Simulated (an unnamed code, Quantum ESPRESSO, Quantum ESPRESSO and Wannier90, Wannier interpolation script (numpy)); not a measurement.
# Mn3ZnN: intrinsic Hall effects

Aim: the intrinsic anomalous Hall and Nernst conductivities of Mn3ZnN, and how far they are converged.

Calculated with Quantum ESPRESSO and Wannier90; PBE, plane waves, spinors with spin–orbit coupling; Wannier interpolation.

### Step 1. The structure

The structure is cubic, space group Pm-3m (No. 221). Conventional cell: a = 3.902 Å, b = 3.902 Å, c = 3.902 Å, α = 90.00°, β = 90.00°, γ = 90.00°. Nearest to Mn lie 2 N at 1.95 Å. Zn has 12 Mn at 2.76 Å nearest. N has 6 Mn at 1.95 Å nearest. Farther neighbours and most contacts between anions are not listed.

The cell is taken from the Crystallography Open Database. 

### Step 2. The state with spin–orbit coupling

Without spin–orbit coupling the Hall response sought here is lost, so the run uses two-component states. It also sets the energy scale for the windows of the Wannier step. With the coupling on, the direction of the moments lowers the symmetry and decides which components may be finite.

Starting order: Gamma5g triangular.

The input, scf.in:

```
&control
  calculation = 'scf', prefix = 'w', outdir = './tmp', pseudo_dir = './pseudo'
/
&system
  ibrav = 0, nat = 5, ntyp = 5
  ecutwfc = 82
  occupations = 'smearing', smearing = 'fd', degauss = 0.003675
  nbnd = 115
  noncolin = .true., lspinorb = .true.
  starting_magnetization(1) = 0.300, angle1(1) = 135.0000, angle2(1) = 90.0000
  starting_magnetization(2) = 0.300, angle1(2) = 45.0000, angle2(2) = 180.0000
  starting_magnetization(3) = 0.300, angle1(3) = 90.0000, angle2(3) = -45.0000
/
&electrons
  conv_thr = 1e-09, mixing_beta = 0.4, mixing_mode = 'plain', electron_maxstep = 100
/
CELL_PARAMETERS angstrom
 3.90200000 0.00000000 0.00000000
 0.00000000 3.90200000 0.00000000
 0.00000000 0.00000000 3.90200000
ATOMIC_SPECIES
 Mn1 1.0 Mn.upf
 Mn2 1.0 Mn.upf
 Mn3 1.0 Mn.upf
 Zn 1.0 Zn.upf
 N 1.0 N.upf
ATOMIC_POSITIONS crystal
 Mn1 0.00000000 0.50000000 0.50000000
 Mn2 0.50000000 0.00000000 0.50000000
 Mn3 0.50000000 0.50000000 0.00000000
 Zn 0.00000000 0.00000000 0.00000000
 N 0.50000000 0.50000000 0.50000000
K_POINTS automatic
 6 6 6 0 0 0
```

Run with:

```bash
$ OMP_NUM_THREADS=1 mpirun -n 8 pw.x -nk 8 -in scf.in > scf.out
```

The log of the run:

```text
[excerpt: banner, timings and solver notes left out]
Program PWSCF v.7.5 starts
     bravais-lattice index     =            0
     lattice parameter (alat)  =       7.3737  a.u.
     unit-cell volume          =     400.9206 (a.u.)^3
     number of atoms/cell      =            5
     number of atomic types    =            5
     number of electrons       =        70.00
     number of Kohn-Sham states=          115
     kinetic-energy cutoff     =      82.0000  Ry
     charge density cutoff     =     328.0000  Ry
     scf convergence threshold =      1.0E-09
     mixing beta               =       0.4000
     number of iterations used =            8  plain     mixing
     Exchange-correlation= PBE
                           (   1   4   3   4   0   0   0)
     Noncollinear calculation with spin-orbit
     celldm(1)=   7.373711  celldm(2)=   0.000000  celldm(3)=   0.000000
     celldm(4)=   0.000000  celldm(5)=   0.000000  celldm(6)=   0.000000
     crystal axes: (cart. coord. in units of alat)
               a(1) = (   1.000000   0.000000   0.000000 )
               a(2) = (   0.000000   1.000000   0.000000 )
               a(3) = (   0.000000   0.000000   1.000000 )
     reciprocal axes: (cart. coord. in units 2 pi/alat)
               b(1) = (  1.000000  0.000000  0.000000 )
[... cut ...]
     estimated scf accuracy    <       0.00000053 Ry
     total magnetization       =    -0.00    -0.00    -0.00 Bohr mag/cell
     absolute magnetization    =     9.11 Bohr mag/cell
     iteration #100     ecut=    82.00 Ry     beta= 0.40
     total energy              =   -1092.29355942 Ry
     estimated scf accuracy    <       0.00000045 Ry
     total magnetization       =     0.00     0.00     0.00 Bohr mag/cell
     absolute magnetization    =     9.11 Bohr mag/cell
     End of self-consistent calculation
     convergence NOT achieved after 100 iterations: stopping
     XML data file, charge density
     Called by init_run:
     Called by electrons:
     Called by c_bands:
     Called by *egterg:
     Called by h_psi:
                                        0.00s GPU  (    6879 calls)
     General routines
     Parallel routines
=------------------------------------------------------------------------------=
   JOB DONE.
=------------------------------------------------------------------------------=
=------------------------------------------------------------------------------=
   JOB DONE.
=------------------------------------------------------------------------------=
```

Run time: 49 min. Hardware: 8 MPI ranks of Intel Xeon 6975P-C (Granite Rapids), shared host.

No converged result was reached; the numbers in the log don't describe the system.

### Step 3. Outcome

| Quantity | Value |
| --- | --- |
| Hall conductivities | none obtained |

In words: The self-consistent run didn't converge, so no Wannier model was built.

[Logs and program files are shortened in this print: banners, set-up blocks, solver, clock and traceback lines can be left out without a mark of their own.]

[Logs are printed without paths, hosts, clocks, repeated set-up lines and the standing remarks that a program may print on its own settings, such as how far it seeks lower states.]

[Hosts, paths, dates, database ids (printed as entryN), source tags and the programs' standing remarks are cut or masked in the printed files.]

[Where a cell is said to come from a database of computed structures, the database is the Materials Project.]

[Lattice constants of own cells that a recipe calls measured were typed without a cited source.]
